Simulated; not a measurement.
## Cu2Se (Fm-3m): a soft mode frozen in

Which phase does Cu2Se (Fm-3m) fall into along its unstable mode, and how much energy does it gain?

Program: an electronic-structure code. Level of theory: DFT PBEsol, scalar-relativistic, plane waves, PAW; PAW set soft_1. Results are calculated unless marked as measured.

### Step 1. Starting point

The structure is cubic, space group Fm-3m (No. 225). Conventional cell: a = 5.718 Å, b = 5.718 Å, c = 5.718 Å, α = 90.00°, β = 90.00°, γ = 90.00°. Cu has 4 Se at 2.48 Å nearest. Nearest to Se lie 8 Cu at 2.48 Å. Farther neighbours and most contacts between anions are not listed.

### Step 2. Phonons on a q mesh

The cell comes from relaxations at this level that are not shown. Stability and thermal properties need the whole zone. Linear response on a 4×4×4 q mesh gives force constants as far as a supercell of that size would.

File input.yaml:

```yaml
crystal:
  lattice:
    - [0.0, 2.8591522412, 2.8591522412]
    - [2.8591522412, 0.0, 2.8591522412]
    - [2.8591522412, 2.8591522412, 0.0]
  atoms:
    - { symbol: Cu, position: [0.75, 0.75, 0.75] }
    - { symbol: Cu, position: [0.25, 0.25, 0.25] }
    - { symbol: Se, position: [0.0, 0.0, 0.0] }
kpoints:
  mp_grid: { grid: [12, 12, 12] }
hamiltonian:
  xc: pbesol
  pseudopotentials: { kind: paw, paw: { folder: soft_1 }, xc_functional: pbe }
scf:
  occupations: { method: methfessel_paxton, width: 0.2 }
output:
  eigenvalues: true
phonons:
  method: dfpt
  qmesh: [4, 4, 4]
  temperatures: { t_max: 1000, t_step: 50 }
  qpath:
    path:
      - [[0.0, 0.0, 0.0], [0.5, 0.0, 0.5], [0.625, 0.25, 0.625]]
      - [[0.375, 0.375, 0.75], [0.0, 0.0, 0.0], [0.5, 0.5, 0.5], [0.5, 0.25, 0.75], [0.5, 0.0, 0.5]]
    npoints: 10
```

Started as:

```
$ dft run input.yaml --threads 4 --pin off --max-ram 10240MiB --backend cpu --events-out ev --progress --plain --runs-dir out
```

Numbers of over 12 decimals in the logs are rounded to 6 here.

The log of the run:

```text
Warning: phonons: the dynamical matrix that this run interpolates holds no multipole term above the dipole-dipole one, and a site of this crystal is no centre of inversion, so its interpolated transverse optical and acoustic branches and sound speeds can stay off near Gamma, and the density of states and the thermodynamics with them. What a run solves at a wave vector of phonons.qpoints, Gamma apart, where the deck admits one, is free of this, and under fd what a larger phonons.supercell samples
Engine: dft, aarch64-unknown-linux-gnu
Pseudopotentials: kind: paw
Pseudopotential: Cu, paw, valence charge 19, recommended cutoff 420 eV (normal), soft_1/Cu.paw
Pseudopotential: Se, paw, valence charge 16, recommended cutoff 420 eV (normal), soft_1/Se.paw
Functional definition: PBEsol
  exchange = pbesol_x
  correlation = pbesol_c
Crystal: 3 atoms, lattice volume = 46.746 Å³
Basis set: ecut = 420 eV, 941 PW (Γ), exchange–correlation on 60×60×60 points (8 copies of the dense FFT grid, shifted against one another)
Bands: 33, of which v1, the nominal top of the filled ones, is band 27 counted from 1 (26 counted from 0)
Symmetry: 48 space group operations
k-points: 72 of 1728
Non-local potential: Cu, projectors of the file, l = 0: 3, l = 1: 2, l = 2: 3, l = 3: 1
Non-local potential: Se, projectors of the file, l = 0: 2, l = 1: 2, l = 2: 3, l = 3: 1
PAW form: soft (Blöchl's): semilocal exchange-correlation on the pseudo side does not see the compensation charge
PAW frozen core: Cu, regenerated for the run's functional, and the local potential with it (the file was generated under x = pbe(κ = 0.804, μ = 0.219515), c = pbe(β = 0.066725))
PAW frozen core: Se, regenerated for the run's functional, and the local potential with it (the file was generated under x = pbe(κ = 0.804, μ = 0.219515), c = pbe(β = 0.066725))
PAW one-centre angular grid: Cu, 590 points (default); XC on 64 Gauss nodes
PAW one-centre angular grid: Se, 590 points (default); XC on 64 Gauss nodes
Initial density: superposition of atomic densities (chi_scale 0.1, normalization cell, long waves kept (reshape's long-wave potential 0.00 eV rms))
Initial wavefunctions: pseudopotential atomic-orbital guess
Functional: x = pbesol(κ = 0.804, μ = 0.123457), c = pbesol(β = 0.046)
SCF iter   1: F=—  HF=-18601.944204 eV  |F-HF|=—  |Δ(HF+E_count)|=         —  Δρ=4.43e-2  dr2=9.05e-1  ethr=3.10e-3  ⟨swp⟩=4.1  Hψ=7987  notcnv=0
preconditioner: auto → Kerker (q_TF=auto, 2.795 Å⁻¹)  [metal: Δε(μ)=0.015 eV  Ē_g=9.757 eV  σ=0.200 eV  W_gap=0.06  n_scr=14 (ndim 8)  ℏωp=28.7 eV  f_vac=0.060  D(μ)=0.36/eV (n_scr^D=0)]
SCF iter   2: F=—  HF=-18601.790418 eV  |F-HF|=—  |Δ(HF+E_count)|=   1.54e-1  S|Δr|=    0.00e0  Δρ=2.38e-2  dr2=2.89e-1  ethr=1.68e-3  ⟨swp⟩=3.0  Hψ=4637  notcnv=0  defer=90
SCF iter   3: F=—  HF=-18601.819858 eV  |F-HF|=—  |Δ(HF+E_count)|=   2.94e-2  S|Δr|=    0.00e0  Δρ=4.70e-2  dr2=5.84e-1  ethr=5.35e-4  ⟨swp⟩=2.0  Hψ=4410  notcnv=0  defer=90
SCF iter   4: F=—  HF=-18601.671664 eV  |F-HF|=—  |Δ(HF+E_count)|=   1.48e-1  S|Δr|=    0.00e0  Δρ=5.55e-3  dr2=4.53e-3  ethr=5.35e-4  ⟨swp⟩=2.6  Hψ=5008  notcnv=0  defer=90
SCF iter   5: F=—  HF=-18601.672704 eV  |F-HF|=—  |Δ(HF+E_count)|=   1.04e-3  S|Δr|=    0.00e0  Δρ=1.64e-3  dr2=4.29e-4  ethr=8.39e-6  ⟨swp⟩=2.0  Hψ=4232  notcnv=0  defer=90
SCF iter   6: F=—  HF=-18601.675116 eV  |F-HF|=—  |Δ(HF+E_count)|=   2.41e-3  S|Δr|=    0.00e0  Δρ=1.35e-3  dr2=3.66e-4  ethr=7.94e-7  ⟨swp⟩=2.0  Hψ=4234  notcnv=0  defer=90
SCF iter   7: F=—  HF=-18601.675335 eV  |F-HF|=—  |Δ(HF+E_count)|=   2.19e-4  S|Δr|=    0.00e0  Δρ=1.13e-4  dr2=3.55e-6  ethr=6.78e-7  ⟨swp⟩=2.0  Hψ=3657  notcnv=0  defer=90
SCF iter   8: F=—  HF=-18601.675340 eV  |F-HF|=—  |Δ(HF+E_count)|=   4.60e-6  S|Δr|=    0.00e0  Δρ=5.81e-5  dr2=8.81e-7  ethr=6.58e-9  ⟨swp⟩=2.0  Hψ=4103  notcnv=0  defer=90
SCF iter   9: F=—  HF=-18601.675340 eV  |F-HF|=—  |Δ(HF+E_count)|=   6.26e-8  S|Δr|=    0.00e0  Δρ=1.66e-5  dr2=1.22e-7  ethr=1.63e-9  ⟨swp⟩=2.0  Hψ=2688  notcnv=0  defer=90
SCF iter  10: F=—  HF=-18601.675340 eV  |F-HF|=—  |Δ(HF+E_count)|=   1.85e-8  S|Δr|=    0.00e0  Δρ=2.84e-6  dr2=4.66e-9  ethr=2.27e-10  ⟨swp⟩=2.1  Hψ=2670  notcnv=0  defer=90
[...]
SCF 1 converged in 13 iterations: F = -18601.675340 eV  dr2 = 2.59e-12
  greatest PAW one-centre occupation: 1.000 electrons in one spin orbital (limit 2), on the Cu atom at site 1 (counted from 0), in its partial waves of l = 0
Initial density: read from a saved state, or passed on in memory by an earlier SCF of this step, an earlier step, the calling program or the single point that the run made first
[...]
SCF iter   1: F=—  HF=-18601.675341 eV  |F-HF|=—  |Δ(HF+E_count)|=         —  Δρ=1.71e-7  dr2=9.59e-12  ethr=2.76e-8  ⟨swp⟩=3.0  Hψ=15116  notcnv=0
eigensolver tolerance schedule: the retry pair's looser diagonalisation over-reported the residual by 1550876.61 of it (diagonalisation noise at an unbounded share of the residual, at the tolerance the schedule requests for it); recorded, not acted on — ethr = c·dr2/N_el stays at c = 1.0e-1
preconditioner: auto → Kerker (q_TF=auto, 2.795 Å⁻¹)  [metal: Δε(μ)=0.093 eV  Ē_g=9.760 eV  σ=0.200 eV  W_gap=0.38  n_scr=14 (ndim 8)  ℏωp=28.7 eV  f_vac=0.071  D(μ)=0.24/eV (n_scr^D=0)]
SCF iter   2: F=—  HF=-18601.675340 eV  |F-HF|=—  |Δ(HF+E_count)|=   1.20e-6  S|Δr|=    0.00e0  Δρ=8.95e-8  dr2=2.81e-12  ethr=1.00e-12  ⟨swp⟩=4.0  Hψ=11872  notcnv=0
SCF iter   3: F=-18601.675340 eV  HF=-18601.675340 eV  |F-HF|=7.28e-12  |Δ(HF+E_count)|=  7.28e-12  S|Δr|=    0.00e0  Δρ=6.44e-8  dr2=7.02e-13  ethr=1.00e-12  ⟨swp⟩=1.1  Hψ=5055  notcnv=0
SCF 2 converged in 3 iterations: F = -18601.675340 eV  dr2 = 7.02e-13
k-points: 163 of 1728 (irreducible under 8 space group operations, time reversal used)
iter 1 solved again at ethr=7.90e-8 eV; its pass at ethr=3.10e-3 eV (dr2=4.27e-5 eV) is discarded
SCF iter   1: F=—  HF=-18601.675500 eV  |F-HF|=—  |Δ(HF+E_count)|=         —  Δρ=2.13e-4  dr2=1.32e-5  ethr=7.90e-8  ⟨swp⟩=3.0  Hψ=31410  notcnv=0  defer=645
preconditioner: auto → none  [insulator: Δε(μ)=0.000 eV  Ē_g=9.763 eV  n_scr=14 (ndim 8)  ℏωp=28.7 eV  f_vac=0.071  ε∞_Penn≈9.7]
SCF iter   2: F=—  HF=-18601.675502 eV  |F-HF|=—  |Δ(HF+E_count)|=   1.98e-6  Δρ=2.69e-4  dr2=1.95e-5  ethr=2.44e-8  ⟨swp⟩=2.0  Hψ=9347  notcnv=0  defer=319
SCF iter   3: F=—  HF=-18601.675497 eV  |F-HF|=—  |Δ(HF+E_count)|=   5.00e-6  Δρ=4.42e-5  dr2=5.58e-7  ethr=2.44e-8  ⟨swp⟩=2.0  Hψ=6931  notcnv=0  defer=258
SCF iter   4: F=—  HF=-18601.675495 eV  |F-HF|=—  |Δ(HF+E_count)|=   1.76e-6  Δρ=9.98e-6  dr2=2.20e-8  ethr=1.03e-9  ⟨swp⟩=2.4  Hψ=6600  notcnv=0  defer=240
SCF iter   5: F=—  HF=-18601.675495 eV  |F-HF|=—  |Δ(HF+E_count)|=   3.50e-9  Δρ=1.56e-6  dr2=4.42e-10  ethr=4.07e-11  ⟨swp⟩=1.1  Hψ=5155  notcnv=0  defer=240
SCF iter   6: F=-18601.675495 eV  HF=-18601.675495 eV  |F-HF|=0.00e0  |Δ(HF+E_count)|=  3.64e-11  Δρ=3.64e-7  dr2=2.45e-11  ethr=1.00e-12  ⟨swp⟩=7.4  Hψ=16497  notcnv=0
WARN: a fill by count may have filled part of one level: at k-index 0 the highest filled band, 13.380080 eV, and the lowest empty band, 13.380080 eV, stand 1.066e-14 eV apart, within the solve's uncertainty, 1.000e-5 eV. If they are one level, whatever splits it, however little, can move the result. A smearing (`scf.occupations.method` with a `width`) well over the split that the run's distortions make, where the dec [...]
SCF 3 converged in 6 iterations: F = -18601.675495 eV  dr2 = 2.45e-11
NSCF: frozen V_eff on 163 k-points
NSCF: frozen V_eff on 42 k-points
phonons: the run's symmetry doesn't show that the Born effective charges vanish, and it interpolates frequencies without the dipole-dipole term. In a polar insulator or semiconductor they then lack LO-TO splitting, and the branches near Gamma, sound speeds, density of states, thermodynamics and thermal conductivity can be off. Where the input admits it, phonons.dielectric: true or phonons.non_analytic_term supplies t [...]
NSCF: frozen V_eff on 72 k-points
NSCF: frozen V_eff on 163 k-points
DFPT response loops at q = (0, 0, 0) (fractional): preconditioner auto → Kerker (q_TF=auto, 2.795 Å⁻¹) (partly filled bands, converged f_vac=0.071); β = 1.00, the filter's whole step (`scf.mixing.beta` (0.50) is not read by the response loops under this deck's `scf.mixing.preconditioner`; to damp them name `kerker` or `kerker_dos`, under which they read `scf.mixing.beta`, and type it under 1.00, their step now; both keys bind the ground state too); Broyden in place of MSR1
NSCF: frozen V_eff on 1872 k-points
DFPT response loops at q = (0, 0, 0.25) (fractional): mixed as the last ones told, above
NSCF: frozen V_eff on 952 k-points
DFPT response loops at q = (0, 0, -0.5) (fractional): mixed as the last ones told, above
NSCF: frozen V_eff on 1020 k-points
DFPT response loops at q = (0, 0.25, 0.25) (fractional): mixed as the last ones told, above
NSCF: frozen V_eff on 3456 k-points
DFPT response loops at q = (0, 0.25, -0.5) (fractional): mixed as the last ones told, above
NSCF: frozen V_eff on 1872 k-points
DFPT response loops at q = (0, 0.25, -0.25) (fractional): mixed as the last ones told, above
NSCF: frozen V_eff on 560 k-points
DFPT response loops at q = (0, -0.5, -0.5) (fractional): mixed as the last ones told, above
NSCF: frozen V_eff on 1020 k-points
DFPT response loops at q = (0.25, -0.5, -0.25) (fractional): mixed as the last ones told, above
SCF converged after 13 iterations
Stability not checked: this state was not tested for a lower state beside it, because cold or Methfessel-Paxton smearing, or corrected tetrahedra, fill the levels in a way that the test cannot read (fill_not_monotonic; see scf.lower_state_search)
Free energy (F): -18601.675340 eV
Harris-Foulkes:  -18601.675340 eV  (|F-HF|=7.28e-12)
Internal energy: -18601.675267 eV  (E = F + TS)
E sigma→0 (E₀):  -18601.675322 eV
Entropy (-TS):   -0.000072 eV (-0.024 meV/atom)
Fermi energy:    13.348884 eV
Step filling:    the computed levels leave a gap of 0.0000 eV = 0.0 smearing widths at the electron count; against every level under it full and every level over it empty, smearing changes F+E_penalty+E_count by +0.158 meV and its σ→0 estimate by +0.176 meV
--- Per-component energies (eV) ---
  E_band       = -1179.769432
  E_kinetic    = 634.243524
  E_local      = -12586.500971  (includes V_loc(G=0)·N_el)
  E_nonlocal   = 1449.924594
  E_hartree    = 5639.826735
  E_xc         = -220.199968
  E_vxc        = -266.186520  (∫ρ·V_xc dr)
  E_paw        = -5656.235816  (= ΣΔE_a)
  E_vpaw       = -1690.904837  (= ΣTr[D̂ρ^β])
  E_aug_tail   = 0.001138  (compensation charges beyond the density's cutoff)
  E_ewald      = -7864.155362
  E_core_change = 1.420857  (= ΣΔE_core)
  E_smearing   = -0.000072  (= −TS)
  E_closure    = 0.000000  (closes the sum)
  Σ components = -18601.675340   (vs F -18601.675340, Δ=0.00e0)
--- Band table (eV; the first three rows and the last of 72) ---
  k-point 0: bands = [... 23 lower, 11.1704, 12.1565, 13.3780, 13.3780, 13.3780, 16.3016, 16.3016, 16.3016, ... 2 higher]
  k-point 1: bands = [... 23 lower, 11.1257, 12.0557, 13.2851, 13.2851, 13.4155, 16.2733, 16.4984, 16.4984, ... 2 higher]
  k-point 2: bands = [... 23 lower, 11.0020, 11.7412, 13.0900, 13.0900, 13.4707, 16.5061, 16.9465, 16.9465, ... 2 higher]
  k-point 71: bands = [... 23 lower, 10.6082, 10.6510, 11.3749, 11.3749, 17.3268, 17.5409, 17.5409, 17.6310, ... 2 higher]
--- Phonons (Γ-DFPT): 2 representative perturbations + reference (Σ response iterations 6) ---
  ASR residual: 6.223e-5 → 0.000e0 eV/Å²; symmetrization residual: 1.849e-6 eV/Å²
  ASR residual per site (eV/Å²): 6.22e-5 6.22e-5 2.33e-5
  Γ frequencies (cm⁻¹): 0.00 0.00 0.00 96.39 96.39 96.39 106.30 106.30 106.30
--- Phonons (arbitrary-q DFPT): 8 irreducible q on the 4×4×4 mesh ---
  q = [0.0000, 0.0000, 0.0000] (star 1, of the zone-centre solve; hermiticity 2.13e-6, symmetrization 2.49e-11): 0.00 0.00 0.00 96.39 96.39 96.39 106.30 106.30 106.30
  q = [0.0000, 0.0000, 0.2500] (star 8, 2 solved perturbations on 936 of 1728 k-point pairs; hermiticity 1.72e-6, symmetrization 8.92e-12): -21.55 -21.55 69.13 100.65 100.65 103.61 138.21 138.21 181.20
  q = [0.0000, 0.0000, -0.5000] (star 4, 2 solved perturbations on 476 of 1728 k-point pairs; hermiticity 2.19e-6, symmetrization 7.09e-12): -42.66 -42.66 41.26 101.16 101.16 125.77 154.81 154.81 202.08
  q = [0.0000, 0.2500, 0.2500] (star 6, 4 solved perturbations in 1608 linear systems a pass and spin channel, the states on 510 of 1728 k-point pairs; hermiticity 9.15e-7, symmetrization 9.23e-13): -29.26 -29.26 92.29 95.11 95.11 99.49 163.46 163.46 175.34
  q = [0.0000, 0.2500, -0.5000] (star 24, 4 solved perturbations in 5328 linear systems a pass and spin channel, the states on 1728 of 1728 k-point pairs; hermiticity 1.27e-6, symmetrization 4.90e-13): -49.26 6.65 68.99 93.18 99.00 118.84 175.84 183.00 198.16
  q = [0.0000, 0.2500, -0.2500] (star 12, 4 solved perturbations in 2892 linear systems a pass and spin channel, the states on 936 of 1728 k-point pairs; hermiticity 1.04e-6, symmetrization 8.14e-13): -34.03 42.51 57.13 89.16 101.89 115.22 161.27 182.98 195.14
  q = [0.0000, -0.5000, -0.5000] (star 3, 4 solved perturbations in 886 linear systems a pass and spin channel, the states on 280 of 1728 k-point pairs; hermiticity 5.61e-7, symmetrization 7.62e-13): -63.99 -63.99 86.91 99.38 99.38 123.01 187.91 187.91 190.98
  q = [0.2500, -0.5000, -0.2500] (star 6, 4 solved perturbations in 1544 linear systems a pass and spin channel, the states on 510 of 1728 k-point pairs; hermiticity 3.12e-7, symmetrization 1.42e-12): -45.78 54.28 54.28 79.22 106.53 116.91 192.85 192.85 193.47
  sum rule: each row above includes the acoustic sum rule's correction from the zone centre's row sums; it moved no ω² by more than (0.52 cm⁻¹)²
  mesh force constants: q→R imaginary residual 4.07e-18; ASR residual 6.223e-5 → 0.000e0 eV/Å²; symmetrization residual 1.776e-15 eV/Å²
  interpolated dispersion: 62 rows × 9 modes
  density of states and harmonic sums: on the 20×20×20 q-mesh, interpolated from the force constants of a 4×4×4 supercell (no non-analytic term)
  largest difference from the sums on the solved wave vectors: F 1.57e-2 eV, S 1.84e-5 and C_V 1.82e-6 eV/K
  zero-point energy: 0.057162 eV/cell   skipped modes (ω ≤ 0): 355, of them read as no rigid motion or as one in doubt: 352 (1.345e0 modes/cell left out, lowest -63.99 cm⁻¹)   left out of the sums: 1.50e-1 of the cell's modes: C_V's classical limit lies that fraction below 3 k_B per atom; for a crystal, a wire or a layer, F and S can be off by more, and a phonons.interpolated_qmesh denser along its periods is the remedy for the sampling
```

It took 14 min on 4 threads of Arm Neoverse V1, shared host; peak memory 6 GiB; 56 min of CPU time.

Numbers from this step:

| Quantity | Value |
| --- | --- |
| volume per atom | 15.58 Å³ |
| gap on the k-mesh | 0 eV |
| sum-rule residual before enforcement | 6.22e-5 eV/Å² |
| lowest frequency on the path | -63.99 cm⁻¹ |
| point group | m-3m |
| highest frequency on the path or at a solved wavevector | 202.1 cm⁻¹ |
| highest optical mode at the zone centre (no LO-TO term) | 106.3 cm⁻¹ |
| lowest optical zone-centre mode | 96.39 cm⁻¹ |
| lowest mode on the q mesh (acoustic modes at Γ apart) | -63.99 cm⁻¹ |

Frequencies (cm⁻¹) solved at each irreducible wavevector; negative means imaginary. Frequencies by wavevector, by row:

```
q in reciprocal lattice units  star  mode 1  mode 2  mode 3  mode 4  mode 5  mode 6  mode 7  mode 8  mode 9
                        0 0 0     1       0       0       0    96.4    96.4    96.4   106.3   106.3   106.3
                     0 0 0.25     8   -21.6   -21.6    69.1   100.7   100.7   103.6   138.2   138.2   181.2
                     0 0 -0.5     4   -42.7   -42.7    41.3   101.2   101.2   125.8   154.8   154.8   202.1
                  0 0.25 0.25     6   -29.3   -29.3    92.3    95.1    95.1    99.5   163.5   163.5   175.3
                  0 0.25 -0.5    24   -49.3     6.7      69    93.2      99   118.8   175.8     183   198.2
                 0 0.25 -0.25    12     -34    42.5    57.1    89.2   101.9   115.2   161.3     183   195.1
                  0 -0.5 -0.5     3     -64     -64    86.9    99.4    99.4     123   187.9   187.9     191
              0.25 -0.5 -0.25     6   -45.8    54.3    54.3    79.2   106.5   116.9   192.8   192.8   193.5
```

Interpolated from a 4×4×4 q mesh. The phonon branches at the labelled points (cm⁻¹):

```
    point  branch 1  branch 2  branch 3  branch 4  branch 5  branch 6  branch 7  branch 8  branch 9
        Γ         0         0         0        96        96        96       106       106       106
  halfway       -29       -29        92        95        95       100       164       164       175
        X       -64       -64        87        99        99       123       188       188       191
  halfway       -62       -52        83        96       100       121       186       192       192
        U       -56       -20        71        92       101       119       182       193       198
jump to K       -56       -20        71        92       101       119       182       193       198
  halfway       -22        34        68        90       103       109       145       168       184
        Γ         0         0         0        96        96        96       106       106       106
  halfway       -22       -22        69       101       101       104       138       138       181
        L       -43       -43        41       101       101       126       155       155       202
  halfway       -42        39        44        90       102       120       172       180       201
        W       -46        54        54        79       106       117       193       193       194
  halfway       -55       -43        82        87       104       120       190       191       193
        X       -64       -64        87        99        99       123       188       188       191
```

The phonon branches as a text plot (rows in cm⁻¹):

```
    197 |         *** **********             ********************
    185 |       *********** *** *           *         ****  *****
    174 |      ***         **  * *                   ***
    163 |    ***             ** *          *       ***
    152 |    **                * ***      *   *****
    141 |   *                   * **        **
    130 |                        *  *    * *    ***
    119 |  *      *************   ** *    *   **   **************
    108 |****   **             ***********  **         ********
     97 |***********************  *********************       ***
     86 |         ******   *******                    ***   *****
     75 |    **         ***                 *            ****
     64 |   *              *   *****       * **            *
     52 |                   ***           *    *        ***
     41 |  *                ****    *    *      ********   *
     30 |                  *    **                   *
     19 | *                       ****  *
      8 | ***                        *  **
     -3 |*                          ****  *                 *
    -14 |    **                  ***       *        *
    -25 |      *         **    **           **     *
    -36 |       *       *    **               *** * ***      *
    -47 |        *     *   **                    ***   ********
    -58 |         *********                                   ***
         Γ           X  U|K            Γ         L        W     X
```

Symmetry leaves 8 wavevectors to solve. The lowest mode among them, the acoustic zeros apart, lies at q = (0, -0.5, -0.5) and is imaginary, 64.0i cm⁻¹, so the energy falls along it.

[end of part 1 of 3]

[Logs are printed without paths, hosts, clocks, repeated set-up lines and the standing remarks that a program may print on its own settings, such as how far it seeks lower states.]

[Hosts, paths, dates, database ids (printed as entryN), source tags and the programs' standing remarks are cut or masked in the printed files.]
